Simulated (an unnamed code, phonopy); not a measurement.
# KBr (Fm-3m): thermal expansion from first principles, part 3 of 4

Aim: the lattice, expansion, heat capacity and bulk modulus of KBr as it warms.

Experimental results on record:
- volume expansion coefficient 116.1 1e-6/K and heat capacity C_P per formula unit 52.3 J/mol/K near room temperature (given in “High-Throughput Prediction of Finite-Temperature Properties using the Quasi-Harmonic Approximation”, 2016, arXiv:1603.06924)
- volume expansion coefficient 117.6 1e-6/K near room temperature (given in “Descriptors for thermal expansion in solids”, 2017, arXiv:1701.03966)

unnamed code; DFT LDA, scalar-relativistic, plane waves, PAW.

So far, volume expansion coefficient at 300 K (× 1e-6/K): step 7 (quasi-harmonic fit by phonopy) 207. Also isothermal bulk modulus at 298 K (GPa): step 6 (the quasi-harmonic study, cutoff 487.2 eV, k-mesh 8×8×8) 14.6.

### 8. Phonons on strained cells, k-mesh 4×4×4, q-mesh 4×4×4

The study relaxes the crystal at several strains, solves the phonons on some of them and minimises the free energy at each temperature (static energy, vibrations, the electrons in a metal, and PV under a set pressure); the q-mesh sets how far the force constants reach.

This step: DFT LDA, scalar-relativistic, plane waves, PAW (unnamed code).

input.yaml

```yaml
crystal:
  lattice:
    - [0.0, 3.1857844804, 3.1857844804]
    - [3.1857844804, 0.0, 3.1857844804]
    - [3.1857844804, 3.1857844804, 0.0]
  atoms:
    - { symbol: K, position: [0.0, 0.0, 0.0] }
    - { symbol: Br, position: [0.5, 0.5, 0.5] }
kpoints:
  mp_grid: { grid: [4, 4, 4] }
hamiltonian:
  xc: lda
scf:
  occupations: { method: fixed }
output:
  eigenvalues: true
phonons:
  method: dfpt
  qmesh: [4, 4, 4]
  temperatures: { t_max: 500.0, t_step: 25 }
  thermal_expansion: {}
```

Launch:

```sh
dft run input.yaml --threads 4 --pin off --max-ram 16384MiB --backend cpu --events-out ev --progress --plain --runs-dir out
```

Numbers of over 12 decimals in the logs are rounded to 6 here.

Output:

```text
[...]
Crystal: 2 atoms, lattice volume = 64.666 Å³
Basis set: ecut = 487.2 eV, 1591 PW (Γ), exchange–correlation on 72×72×72 points (8 copies of the dense FFT grid, shifted against one another)
Bands: 12, of which v1, the nominal top of the filled ones, is band 8 counted from 1 (7 counted from 0)
Symmetry: 48 space group operations
[...]
k-points: 8 of 64
[...]
SCF iter   1: F=—  HF=-4193.641559 eV  |F-HF|=—  |Δ(HF+E_count)|=         —  Δρ=5.03e-3  dr2=9.53e-3  ethr=1.77e-3  ⟨swp⟩=5.2  Hψ=524  notcnv=0  defer=14
[...]
SCF iter   9: F=-4193.638347 eV  HF=-4193.638347 eV  |F-HF|=1.82e-12  |Δ(HF+E_count)|=  2.91e-11  Δρ=2.85e-8  dr2=5.19e-13  ethr=1.00e-12  ⟨swp⟩=8.1  Hψ=600  notcnv=0
SCF 1 converged in 9 iterations: F = -4193.638347 eV  dr2 = 5.19e-13
[...]
relax step   1: F+E_penalty+E_count = -4193.63834659 eV  Δ(F+E_penalty+E_count) = +0.000e0 eV  max|allowed force component| = 2.932e-29 eV/Å  Δτ_max = 0.0000 Å  (9 SCF iters, accepted)
SCF converged after 9 iterations
Free energy (F): -4193.638347 eV
[...]
Internal energy: -4193.638347 eV  (E = F + TS)
E sigma→0 (E₀):  -4193.638347 eV
Fermi energy:    1.556470 eV
[...]
--- Stress (GPa, compression-positive) ---
        0.008034       0.000000      -0.000000
       -0.000000       0.008034      -0.000000
        0.000000      -0.000000       0.008034
  P = ⅓ Tr σ = 0.0080 GPa (0.080 kbar)
--- Band table (eV; the first three rows and the last of 8) ---
  k-point 0: bands = [... 4 lower, -9.3909, 1.5565, 1.5565, 1.5565, 5.8767, 8.9074, 8.9074, 8.9074]
  k-point 1: bands = [... 4 lower, -9.2392, 0.7001, 1.3181, 1.3181, 7.2467, 8.8661, 9.6920, 9.6920]
  k-point 2: bands = [... 4 lower, -9.0995, 0.0760, 1.1035, 1.1035, 8.0210, 9.8636, 11.3319, 11.3319]
  k-point 7: bands = [... 4 lower, -9.2809, 0.8499, 0.8499, 0.8647, 8.7528, 8.7528, 9.9291, 10.7142]
── thermal expansion: 3 new cells, 3 in all ──
thermal expansion: relaxation of cell 2
thermal expansion: relaxation of cell 3
── thermal expansion: 2 new cells, 5 in all ──
thermal expansion: relaxation of cell 4
thermal expansion: lower-state search of cell 4
thermal expansion: phonons of cell 4
thermal expansion: relaxation of cell 5
thermal expansion: phonons of cell 5
── thermal expansion: 6 new cells, 11 in all ──
thermal expansion: relaxation of cell 6
thermal expansion: relaxation of cell 7
thermal expansion: relaxation of cell 8
thermal expansion: relaxation of cell 9
thermal expansion: relaxation of cell 10
thermal expansion: relaxation of cell 11
thermal expansion: phonons of cell 6
thermal expansion: phonons of cell 7
thermal expansion: phonons of cell 8
--- Relaxed structure (1 steps of the walk, 1 accepted, 0 SCFs on fresh bases) ---
  F+E_penalty+E_count = -4193.63834659 eV   max|allowed force component| = 2.932e-29 eV/Å
  atoms:
    - { symbol: K, position: [0.0, 0.0, 0.0] }
    - { symbol: Br, position: [0.500000, 0.500000, 0.500000] }
--- Thermal expansion: 11 cells in 3 rounds, 0 GPa ---
  no lower state was reached at cell 4
  without vibrations: a 4.50598, b 4.50598, c 4.50598 Å, V 64.6923 Å³, B 20.27 GPa
  at 0 K: a 4.51783, b 4.51783, c 4.51783 Å, V 65.2041 Å³, B 19.74 GPa
  zero-point expansion: a +0.263, b +0.263, c +0.263, V +0.791 %
[...]
0.00    4.51783    4.51783    4.51783    65.2041 |    0.00    0.00    0.00    0.00 |   80.41 |     0.000     0.000 |    19.74    19.74
    50.00    4.51897    4.51897    4.51897    65.2536 |   15.09   15.09   15.09   45.26 |   93.63 |    27.578    27.499 |    19.58    19.64
   100.00    4.52402    4.52402    4.52402    65.4725 |   27.26   27.26   27.26   81.77 |  100.72 |    42.473    41.970 |    19.09    19.32
   150.00    4.53077    4.53077    4.53077    65.7658 |   31.77   31.77   31.77   95.32 |  105.08 |    47.137    46.136 |    18.53    18.93
   200.00    4.53828    4.53828    4.53828    66.0937 |   34.39   34.39   34.39  103.16 |  108.61 |    49.275    47.754 |    17.95    18.52
   250.00    4.54633    4.54633    4.54633    66.4460 |   36.45   36.45   36.45  109.36 |  111.86 |    50.606    48.530 |    17.35    18.09
   298.15    4.55452    4.55452    4.55452    66.8058 |   38.32   38.32   38.32  114.95 |       - |    51.601    48.945 |    16.76    17.67
   325.00    4.55928    4.55928    4.55928    67.0151 |   39.36   39.36   39.36  118.09 |  116.70 |    52.104    49.101 |    16.42    17.43
   375.00    4.56849    4.56849    4.56849    67.4221 |   41.39   41.39   41.39  124.18 |  120.05 |    53.012    49.307 |    15.78    16.97
   425.00    4.57820    4.57820    4.57820    67.8531 |   43.60   43.60   43.60  130.80 |  123.59 |    53.937    49.445 |    15.12    16.49
   475.00    4.58847    4.58847    4.58847    68.3106 |   46.05   46.05   46.05  138.14 |  127.37 |    54.924    49.541 |    14.44    16.01
   500.00    4.59383    4.59383    4.59383    68.5503 |   47.38   47.38   47.38  142.15 |  129.37 |    55.454    49.578 |    14.09    15.76
[...]
vibrations' free energy: its fit leaves 0.0002 meV an atom at the most
  the electrons' free energy at temperature is not in it: every band gap is over 0.52 eV
  free energies summed between the sampled wave vectors
[...]
band gaps on the cells' k-points are 4.050 to 4.409 eV
```

The job ended after 2 min (4 threads of Intel Xeon Platinum 8375C at 2.90GHz (Ice Lake), shared host; peak memory 0.61 GiB; 6.8 min of CPU time).

A gap read on the k-mesh alone can miss the band edges.

This step gave:

* pressure: 0.008034 GPa
* gap on the k-mesh: 4.320 eV
* volume expansion coefficient at 298 K: 115.0 1e-6/K
* C_P at 298 K: 25.8 J/mol-atom/K
* entropy at 298 K: 47.11 J/mol-atom/K
* isothermal bulk modulus at 298 K: 16.76 GPa
* Grüneisen parameter at 298 K: 1.583
* volume at 298 K: 33.40 Å³/atom
* principal linear expansion coefficients at 298 K: 38.32, 38.32, 38.32 1e-6/K

Strained cells of the study; zero-point energy where phonons were solved; the pressures are stresses at a fixed cutoff and can carry an offset from the finite basis. Expansion cells, by row:

| cell | \|a\| (Å) | \|b\| (Å) | \|c\| (Å) | V (Å³/atom) | E - E_lowest (meV/atom) | pressure, compression positive (GPa) | gap (eV) | zero-point energy (meV/atom) |
| --- | --- | --- | --- | --- | --- | --- | --- | --- |
| 1 | 4.505 | 4.505 | 4.505 | 32.33 | 0.002 | -0.002 | 4.32 | - |
| 2 | 4.541 | 4.541 | 4.541 | 33.12 | 1.106 | -0.459 | 4.251 | - |
| 3 | 4.47 | 4.47 | 4.47 | 31.57 | 1.244 | 0.513 | 4.392 | - |
| 4 | 4.506 | 4.506 | 4.506 | 32.36 | 0 | -0.016 | 4.318 | 18.36 |
| 5 | 4.529 | 4.529 | 4.529 | 32.84 | 0.469 | -0.308 | 4.274 | 17.88 |
| 6 | 4.562 | 4.562 | 4.562 | 33.56 | 2.692 | -0.692 | 4.212 | 17.2 |
| 7 | 4.59 | 4.59 | 4.59 | 34.18 | 5.922 | -0.985 | 4.162 | 16.62 |
| 8 | 4.618 | 4.618 | 4.618 | 34.82 | 10.3 | -1.25 | 4.112 | 16.06 |
| 9 | 4.462 | 4.462 | 4.462 | 31.4 | 1.854 | 0.636 | 4.409 | - |
| 10 | 4.484 | 4.484 | 4.484 | 31.88 | 0.446 | 0.298 | 4.363 | - |
| 11 | 4.655 | 4.655 | 4.655 | 35.66 | 17.65 | -1.557 | 4.05 | - |

Quasi-harmonic; a, b, c are the run's own cell vectors. Expansion, by row:

| T (K) | a (Å) | b (Å) | c (Å) | alpha (deg) | beta (deg) | gamma (deg) | cell volume (Å³/cell) | alpha_a (1e-6/K) | alpha_b (1e-6/K) | alpha_c (1e-6/K) | alpha_V (1e-6/K) | C_P (J/mol-atom/K) | C_V (J/mol-atom/K) | S (J/mol-atom/K) | B_T (GPa) | B_S (GPa) | Grueneisen | extrapolation | fit error (1e-6/K) |
| --- | --- | --- | --- | --- | --- | --- | --- | --- | --- | --- | --- | --- | --- | --- | --- | --- | --- | --- | --- |
| 0 | 4.518 | 4.518 | 4.518 | 60 | 60 | 60 | 65.2 | 0 | 0 | 0 | 0 | 0 | 0 | 0 | 19.74 | 19.74 | - | 0 | 0 |
| 25 | 4.518 | 4.518 | 4.518 | 60 | 60 | 60 | 65.21 | 3.5 | 3.5 | 3.5 | 10.49 | 5.179 | 5.178 | 2.167 | 19.72 | 19.73 | 0.784 | 0 | 0 |
| 50 | 4.519 | 4.519 | 4.519 | 60 | 60 | 60 | 65.25 | 15.09 | 15.09 | 15.09 | 45.26 | 13.79 | 13.75 | 8.579 | 19.58 | 19.64 | 1.266 | 0 | 0.01 |
| 75 | 4.521 | 4.521 | 4.521 | 60 | 60 | 60 | 65.35 | 22.9 | 22.9 | 22.9 | 68.69 | 18.69 | 18.56 | 15.21 | 19.35 | 19.49 | 1.409 | 0 | 0.02 |
| 100 | 4.524 | 4.524 | 4.524 | 60 | 60 | 60 | 65.47 | 27.26 | 27.26 | 27.26 | 81.77 | 21.24 | 20.98 | 20.97 | 19.09 | 19.32 | 1.466 | 0 | 0.03 |
| 125 | 4.527 | 4.527 | 4.527 | 60 | 60 | 60 | 65.61 | 29.93 | 29.93 | 29.93 | 89.78 | 22.67 | 22.3 | 25.88 | 18.81 | 19.13 | 1.497 | 0 | 0.03 |
| 150 | 4.531 | 4.531 | 4.531 | 60 | 60 | 60 | 65.77 | 31.77 | 31.77 | 31.77 | 95.32 | 23.57 | 23.07 | 30.1 | 18.53 | 18.93 | 1.516 | 0 | 0.03 |
| 175 | 4.534 | 4.534 | 4.534 | 60 | 60 | 60 | 65.93 | 33.19 | 33.19 | 33.19 | 99.58 | 24.18 | 23.55 | 33.78 | 18.24 | 18.73 | 1.531 | 0 | 0.03 |
| 200 | 4.538 | 4.538 | 4.538 | 60 | 60 | 60 | 66.09 | 34.39 | 34.39 | 34.39 | 103.2 | 24.64 | 23.88 | 37.04 | 17.95 | 18.52 | 1.543 | 0 | 0.03 |
| 225 | 4.542 | 4.542 | 4.542 | 60 | 60 | 60 | 66.27 | 35.45 | 35.45 | 35.45 | 106.4 | 25 | 24.1 | 39.96 | 17.65 | 18.31 | 1.554 | 0 | 0.04 |
| 250 | 4.546 | 4.546 | 4.546 | 60 | 60 | 60 | 66.45 | 36.45 | 36.45 | 36.45 | 109.4 | 25.3 | 24.27 | 42.61 | 17.35 | 18.09 | 1.565 | 0 | 0.05 |
| 275 | 4.551 | 4.551 | 4.551 | 60 | 60 | 60 | 66.63 | 37.42 | 37.42 | 37.42 | 112.3 | 25.57 | 24.39 | 45.04 | 17.05 | 17.87 | 1.574 | 0 | 0.05 |
| 298.1 | 4.555 | 4.555 | 4.555 | 60 | 60 | 60 | 66.81 | 38.32 | 38.32 | 38.32 | 115 | 25.8 | 24.47 | 47.11 | 16.76 | 17.67 | 1.583 | 0 | 0.06 |
| 300 | 4.555 | 4.555 | 4.555 | 60 | 60 | 60 | 66.82 | 38.39 | 38.39 | 38.39 | 115.2 | 25.82 | 24.48 | 47.27 | 16.74 | 17.65 | 1.584 | 0 | 0.06 |
| 325 | 4.559 | 4.559 | 4.559 | 60 | 60 | 60 | 67.02 | 39.36 | 39.36 | 39.36 | 118.1 | 26.05 | 24.55 | 49.35 | 16.42 | 17.43 | 1.594 | 0 | 0.07 |
| 350 | 4.564 | 4.564 | 4.564 | 60 | 60 | 60 | 67.22 | 40.36 | 40.36 | 40.36 | 121.1 | 26.28 | 24.61 | 51.29 | 16.1 | 17.2 | 1.604 | 0 | 0.08 |
| 375 | 4.568 | 4.568 | 4.568 | 60 | 60 | 60 | 67.42 | 41.39 | 41.39 | 41.39 | 124.2 | 26.51 | 24.65 | 53.11 | 15.78 | 16.97 | 1.614 | 0 | 0.09 |
| 400 | 4.573 | 4.573 | 4.573 | 60 | 60 | 60 | 67.63 | 42.47 | 42.47 | 42.47 | 127.4 | 26.73 | 24.69 | 54.83 | 15.45 | 16.73 | 1.624 | 0 | 0.09 |
| 425 | 4.578 | 4.578 | 4.578 | 60 | 60 | 60 | 67.85 | 43.6 | 43.6 | 43.6 | 130.8 | 26.97 | 24.72 | 56.45 | 15.12 | 16.49 | 1.634 | 0 | 0.08 |
| 450 | 4.583 | 4.583 | 4.583 | 60 | 60 | 60 | 68.08 | 44.79 | 44.79 | 44.79 | 134.4 | 27.21 | 24.75 | 58 | 14.78 | 16.25 | 1.645 | 0 | 0.06 |
| 475 | 4.588 | 4.588 | 4.588 | 60 | 60 | 60 | 68.31 | 46.05 | 46.05 | 46.05 | 138.1 | 27.46 | 24.77 | 59.48 | 14.44 | 16.01 | 1.656 | 0 | 0.06 |
| 500 | 4.594 | 4.594 | 4.594 | 60 | 60 | 60 | 68.55 | 47.38 | 47.38 | 47.38 | 142.2 | 27.73 | 24.79 | 60.9 | 14.09 | 15.76 | 1.667 | 0 | 0.12 |

Expansion coefficient against temperature; values in 1e-6/K:

| temperature (K) | volume | principal 1 |
| --- | --- | --- |
| 0 | 0 | 0 |
| 25 | 10.5 | 3.5 |
| 50 | 45.3 | 15.1 |
| 75 | 68.7 | 22.9 |
| 100 | 81.8 | 27.3 |
| 125 | 89.8 | 29.9 |
| 150 | 95.3 | 31.8 |
| 175 | 99.6 | 33.2 |
| 200 | 103 | 34.4 |
| 225 | 106 | 35.5 |
| 250 | 109 | 36.5 |
| 275 | 112 | 37.4 |
| 298 | 115 | 38.3 |
| 300 | 115 | 38.4 |
| 325 | 118 | 39.4 |
| 350 | 121 | 40.4 |
| 375 | 124 | 41.4 |
| 400 | 127 | 42.5 |
| 425 | 131 | 43.6 |
| 450 | 134 | 44.8 |
| 475 | 138 | 46.0 |
| 500 | 142 | 47.4 |

Changing the q-mesh (1×1×1 → 4×4×4) and the k-mesh (8×8×8 → 4×4×4) takes the volume expansion at 298 K from 205 to 115 × 10⁻⁶/K and B_T from 14.6 to 16.8 GPa.

### 9. Quasi-harmonic fit by phonopy

This step: DFT LDA, scalar-relativistic, plane waves, PAW (phonopy 4.10.0).

Numbers from this step:

- volume expansion coefficient at 300 K: 115.0 1e-6/K
- isothermal bulk modulus at 300 K: 16.77 GPa
- C_P at 300 K: 25.84 J/mol-atom/K
- Grüneisen parameter at 300 K: 1.584

Energy (each curve on its own zero) against volume; values in meV/atom:

| volume (Å³/atom) | static | F at 0 K | F at 300 K | F at 500 K |
| --- | --- | --- | --- | --- |
| 32.356 | 0 | 1.13 | 4.51 | 7.41 |
| 32.844 | 0.47 | 1.12 | 3.17 | 4.91 |
| 33.564 | 2.69 | 2.66 | 2.68 | 2.68 |
| 34.184 | 5.92 | 5.32 | 3.55 | 2.02 |
| 34.816 | 10.3 | 9.14 | 5.48 | 2.37 |

Phonopy-qha, vinet fit of F(V) at each temperature. Qha vinet, by row:

| T (K) | fitted volume (Å³/atom) | alpha_V (1e-6/K) | B_T (GPa) | C_P (J/mol-atom/K) | Grueneisen |
| --- | --- | --- | --- | --- | --- |
| 75 | 32.67 | 66.71 | 19.43 | 18.65 | 1.374 |
| 100 | 32.74 | 80.62 | 19.17 | 21.29 | 1.452 |
| 125 | 32.81 | 89.03 | 18.89 | 22.74 | 1.49 |
| 150 | 32.88 | 94.76 | 18.6 | 23.63 | 1.513 |
| 175 | 32.96 | 99.12 | 18.31 | 24.24 | 1.529 |
| 200 | 33.05 | 102.8 | 18.01 | 24.68 | 1.542 |
| 225 | 33.13 | 106 | 17.7 | 25.04 | 1.554 |
| 250 | 33.22 | 109.1 | 17.4 | 25.34 | 1.564 |
| 275 | 33.31 | 112 | 17.08 | 25.6 | 1.574 |
| 300 | 33.41 | 115 | 16.77 | 25.84 | 1.584 |
| 325 | 33.51 | 117.9 | 16.44 | 26.07 | 1.594 |
| 350 | 33.61 | 121 | 16.12 | 26.3 | 1.604 |
| 375 | 33.71 | 124.2 | 15.79 | 26.52 | 1.614 |
| 400 | 33.81 | 127.4 | 15.45 | 26.75 | 1.624 |
| 425 | 33.92 | 130.9 | 15.11 | 26.98 | 1.635 |
| 450 | 34.04 | 134.5 | 14.77 | 27.23 | 1.645 |
| 475 | 34.15 | 138.4 | 14.42 | 27.48 | 1.657 |

Table of volume expansion coefficient by temperature; values in 1e-6/K:

| temperature (K) | phonopy-qha, Vinet | unnamed code's own study |
| --- | --- | --- |
| 75 | 66.7 | 68.7 |
| 100 | 80.6 | 81.8 |
| 125 | 89.0 | 89.8 |
| 150 | 94.8 | 95.3 |
| 175 | 99.1 | 99.6 |
| 200 | 103 | 103 |
| 225 | 106 | 106 |
| 250 | 109 | 109 |
| 275 | 112 | 112 |
| 300 | 115 | 115 |
| 325 | 118 | 118 |
| 350 | 121 | 121 |
| 375 | 124 | 124 |
| 400 | 127 | 127 |
| 425 | 131 | 131 |
| 450 | 135 | 134 |
| 475 | 138 | 138 |

The fit gives a volume expansion of 115 × 10⁻⁶/K at 300 K, against 115 at 298 K from the study itself, whose static fit uses more cells.

(Part 3 of 4 ends here.)

[Logs are printed without paths, hosts, clocks, repeated set-up lines and the standing remarks that a program may print on its own settings, such as how far it seeks lower states.]

[Hosts, paths, dates, database ids (printed as entryN), source tags and the programs' standing remarks are cut or masked in the printed files.]

[A step with changed settings may run another functional than the one named; its input shows which.]
